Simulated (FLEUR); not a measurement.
Records of electronic-structure calculations.

## LuTiGe: which magnetic order is lowest

The structure is tetragonal, space group P4/nmm (No. 129). The conventional cell has a = 3.985 Å, b = 3.985 Å, c = 7.518 Å, α = 90.00°, β = 90.00°, γ = 90.00°. Nearest to Lu lie 5 Ge at 2.91 to 3.02 Å. Nearest to Ti lie 4 Ge at 2.75 Å and 4 Ti at 2.82 Å. Ge has 4 Ti at 2.75 Å and 5 Lu at 2.91 to 3.02 Å nearest. Farther neighbours are not listed.

```
method                             : PBE; all-electron FLAPW, Dirac cores, scalar-relativistic bands
program                            : FLEUR MaX-R8.1
settings of one run                : kmax 3.6 1/bohr, gmax 10.8 1/bohr, muffin tin radii Lu: 2.8, Ti: 2.53, Ge: 2.53 bohr, lmax Lu: [10, 8], Ti: [10, 8], Ge: [10, 8], hist occupations, smearing width 0.03 eV, mixer Anderson, mixing 0.05, max iterations 90, stop 2.00e-5 me/bohr³, collinear spin, 8×8×4 k-mesh, mesh matched on, starting moments 0 0 1 1 0 0 μB
cost                               : 4 runs, 14 min in all on 4 MPI ranks of Intel Xeon Platinum 8259CL at 2.50GHz (Skylake/Cascade Lake), shared host (the runs of this entry)
notes                              : The run is spin-polarised, with a total moment of 0.35 μB a cell. Only 3 starts were tried; other patterns of signs, canted and longer-period orders were not.
lowest state found                 : ferromagnetic (initial ferro ++)
largest site spin moment           : 0.246 μB
next finished state                : non-magnetic, 3.41 meV a seeded atom higher
energy gained by spin polarisation : 3.41 meV a seeded atom
```

The lowest state found is ferromagnetic, reached from the start ferro ++, with moments up to 0.246 μB. Spin polarisation gains little, as in a weak itinerant magnet.

[Logs and program files are shortened in this print: banners, set-up blocks, solver, clock and traceback lines can be left out without a mark of their own.]

[Logs are printed without paths, hosts, clocks, repeated set-up lines and the standing remarks that a program may print on its own settings, such as how far it seeks lower states.]

[Hosts, paths, dates, database ids (printed as entryN), source tags and the programs' standing remarks are cut or masked in the printed files.]

[Where a cell is said to come from a database of computed structures, the database is the Materials Project.]
